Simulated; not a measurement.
**Preparing Li2O (Fm-3m) as a host crystal**

Aim: the runs on the perfect crystal Li2O (Fm-3m) that a defect calculation needs first.

Program: an electronic-structure code. Level of theory: plane-wave PAW DFPT, PBEsol; dielectric tensors, Born charges and zone-centre modes of the host; PAW set soft_1, in the first sound run; inputs show where later runs differ. Results are calculated unless marked as measured.

Report form: the programs' logs are mostly left out.

### 1. Set-up

The structure is cubic, space group Fm-3m (No. 225). The conventional cell has a = 4.578 Å, b = 4.578 Å, c = 4.578 Å, α = 90.00°, β = 90.00°, γ = 90.00°. Li has 4 O at 1.98 Å nearest. Nearest to O lie 8 Li at 1.98 Å. Farther neighbours and most contacts between anions are not listed.

### 2. Dielectric tensors of the host

The response to a uniform electric field gives the electronic dielectric tensor.

File eps/input.yaml:

```yaml
crystal:
  lattice:
    - [0.0, 2.289063086, 2.289063086]
    - [2.289063086, 0.0, 2.289063086]
    - [2.289063086, 2.289063086, 0.0]
  atoms:
    - { symbol: Li, position: [0.75, 0.75, 0.75] }
    - { symbol: Li, position: [0.25, 0.25, 0.25] }
    - { symbol: O, position: [0.0, 0.0, 0.0] }
basis:
  ecutwfc: 420
hamiltonian:
  xc: pbesol
  pseudopotentials: { kind: paw, paw: { folder: soft_1 }, xc_functional: pbe }
kpoints:
  mp_grid: { grid: [9, 9, 9] }
scf:
  occupations: { method: fixed }
  max_iter: 100
phonons:
  method: dfpt
  dielectric: true
  rigid_motions: translations
```

The run is started by

```sh
$ dft run input.yaml --threads 4 --pin off --max-ram 9420MiB --backend cpu --events-out ev --progress --plain --runs-dir out
```

It took 2.9 s on 4 threads of Arm Neoverse V2, shared host; peak memory 0.39 GiB; 10 s of CPU time.

Electronic dielectric tensor:

```
2.94 0.00 0.00
0.00 2.94 0.00
0.00 0.00 2.94
```

Static dielectric tensor:

```
7.44 0.00 0.00
0.00 7.44 0.00
0.00 0.00 7.44
```

The electronic dielectric tensor is isotropic, 2.94. The static dielectric tensor is isotropic, 7.44.

### 3. Defect free supercell relaxed in its symmetry

This cell, the one that will hold the defects, is built from the relaxed host. Symmetry fixes every atom, so this run gives the energy of the symmetric cell at the supercell's k-points, the reference for the test of stability.

This step: plane-wave PAW DFT, PBEsol; relaxation of the defect-free supercell in its symmetry; PAW set soft_1.

System of this step: Li2O (Fm-3m). The cell holds 81 atoms: 54 Li and 27 O. Its edges and angles: a = 9.712 Å, b = 9.712 Å, c = 9.712 Å, α = 60.0°, β = 60.0°, γ = 60.0°.

File pristine.symmetric/input.yaml:

```yaml
crystal:
  lattice:
    - [0.0, 6.8671892579, 6.8671892579]
    - [6.8671892579, 0.0, 6.8671892579]
    - [6.8671892579, 6.8671892579, 0.0]
  atoms:
    - { symbol: Li, position: [0.25, 0.25, 0.25] }
    - { symbol: Li, position: [0.0833333333, 0.0833333333, 0.0833333333] }
    - { symbol: O, position: [0.0, 0.0, 0.0] }
    - { symbol: Li, position: [0.25, 0.25, 0.5833333333] }
    - { symbol: Li, position: [0.0833333333, 0.0833333333, 0.4166666667] }
    - { symbol: O, position: [0.0, 0.0, 0.3333333333] }
    - { symbol: Li, position: [0.25, 0.25, 0.9166666667] }
    - { symbol: Li, position: [0.0833333333, 0.0833333333, 0.75] }
[... 69 atom lines left out ...]
    - { symbol: O, position: [0.6666666667, 0.6666666667, 0.3333333333] }
    - { symbol: Li, position: [0.9166666667, 0.9166666667, 0.9166666667] }
    - { symbol: Li, position: [0.75, 0.75, 0.75] }
    - { symbol: O, position: [0.6666666667, 0.6666666667, 0.6666666667] }
basis:
  ecutwfc: 420
  xc_grid: 2
hamiltonian:
  xc: pbesol
  pseudopotentials: { kind: paw, paw: { folder: soft_1 }, xc_functional: pbe }
kpoints:
  mp_grid: { grid: [1, 1, 1] }
scf:
  occupations: { method: fermi_dirac, width: 0.01 }
  max_iter: 100
  lower_state_search: "off"
output:
  forces: true
relax:
  f_tol: 0.015
  max_steps: 60
  escape_saddle: false
checkpoint:
  write: "../pristine.symmetric.run"
  compress: false
  write_wavefunctions: false
  write_every: 100000
```

The job ended after 2.6 s (4 threads; peak memory 0.83 GiB).

The forces vanish from the start, and no atom moves.

### 4. Defect free supercell relaxed from displaced atoms

This step: plane-wave PAW DFT, PBEsol; relaxation of the defect-free supercell from random displacements, a test of the host's stability; PAW set soft_1.

pristine.rattled/input.yaml, as its differences from pristine.symmetric/input.yaml of step 3:

```diff
@@ -103,6 +103,6 @@
   f_tol: 0.015
-  max_steps: 60
-  escape_saddle: false
+  max_steps: 120
+  random_displacement: { amplitude: 0.06, seed: 8031 }
 checkpoint:
-  write: "../pristine.symmetric.run"
+  write: "../pristine.rattled.run"
   compress: false
```

The job ended after 11 s (4 threads; peak memory 0.84 GiB).

Step by step:

```csv
step,energy less that of the first step (eV),largest force component (eV/Å)
1,0.0000,0.6780
2,-0.5597,0.4170
3,-0.9286,0.0080
4,-0.9286,0.0079
```

The relaxation ends 11 meV an atom lower than the displaced start, with a largest force component of 0.0079 eV/Å.

### 5. Host on a dense mesh

This step: plane-wave PAW DFT, PBEsol; single point of the defect-free host, a test of the k-point sampling; PAW set soft_1.

System of this step: Li2O (Fm-3m). The structure is cubic, space group Fm-3m (No. 225). Conventional cell: a = 4.578 Å, b = 4.578 Å, c = 4.578 Å, α = 90.00°, β = 90.00°, γ = 90.00°. Nearest to Li lie 4 O at 1.98 Å. O has 8 Li at 1.98 Å nearest. Farther neighbours and most contacts between anions are not listed.

File dense/input.yaml:

```yaml
crystal:
  lattice:
    - [0.0, 2.289063086, 2.289063086]
    - [2.289063086, 0.0, 2.289063086]
    - [2.289063086, 2.289063086, 0.0]
  atoms:
    - { symbol: Li, position: [0.75, 0.75, 0.75] }
    - { symbol: Li, position: [0.25, 0.25, 0.25] }
    - { symbol: O, position: [0.0, 0.0, 0.0] }
basis:
  ecutwfc: 420
  xc_grid: 2
hamiltonian:
  xc: pbesol
  pseudopotentials: { kind: paw, paw: { folder: soft_1 }, xc_functional: pbe }
kpoints:
  mp_grid: { grid: [10, 10, 10] }
scf:
  occupations: { method: fermi_dirac, width: 0.01 }
  max_iter: 100
  lower_state_search: "off"
checkpoint:
  write: "../dense.run"
  compress: false
  write_wavefunctions: false
  write_every: 100000
```

Wall time 0.26 s (4 threads); peak memory 0.25 GiB; 0.65 s of CPU time.

### 6. Defect free supercell at the zone centre

The supercell is run at the zone centre, to see how far that sampling misses the dense mesh.

System of this step: Li2O (Fm-3m). The cell holds 81 atoms: 54 Li and 27 O. Its edges and angles: a = 9.712 Å, b = 9.712 Å, c = 9.712 Å, α = 60.0°, β = 60.0°, γ = 60.0°.

pristine.sampling_gamma/input.yaml, as its differences from pristine.rattled/input.yaml of step 4:

```diff
@@ -99,10 +99,4 @@
   lower_state_search: "off"
-output:
-  forces: true
-relax:
-  f_tol: 0.015
-  max_steps: 120
-  random_displacement: { amplitude: 0.06, seed: 8031 }
 checkpoint:
-  write: "../pristine.rattled.run"
+  write: "../pristine.sampling_gamma.run"
   compress: false
```

The job ended after 2.2 s (4 threads; peak memory 0.82 GiB).

### 7. Results

```json
{"electronic dielectric constant": "2.94", "static dielectric constant": "7.44", "gap on the k-mesh of the response run (PBEsol)": "4.99 eV", "supercell relaxed in its symmetry less the displaced and relaxed one": "0.000 eV", "energy an atom at the zone centre alone less that on the dense mesh": "0.009 eV"}
```

Step 4: The energy fell by 0.929 eV from the randomly displaced start; the atoms end within 0.005 Å of the sites as typed, once the mean shift is taken out. The displaced cell ends within 0.01 eV of the symmetric one relaxed in its symmetry, so no lower structure shows in this supercell. The k-mesh can miss the band edges, so this gap is an upper bound at this level. All at zero temperature.

[Logs are printed without paths, hosts, clocks, repeated set-up lines and the standing remarks that a program may print on its own settings, such as how far it seeks lower states.]

[Hosts, paths, dates, database ids (printed as entryN), source tags and the programs' standing remarks are cut or masked in the printed files.]

[Runs of the host that timed out are not shown.]

[For some hosts the program warned that the k-mesh of the response run may be too coarse for force constants and the static dielectric constant; such warnings are not always shown.]
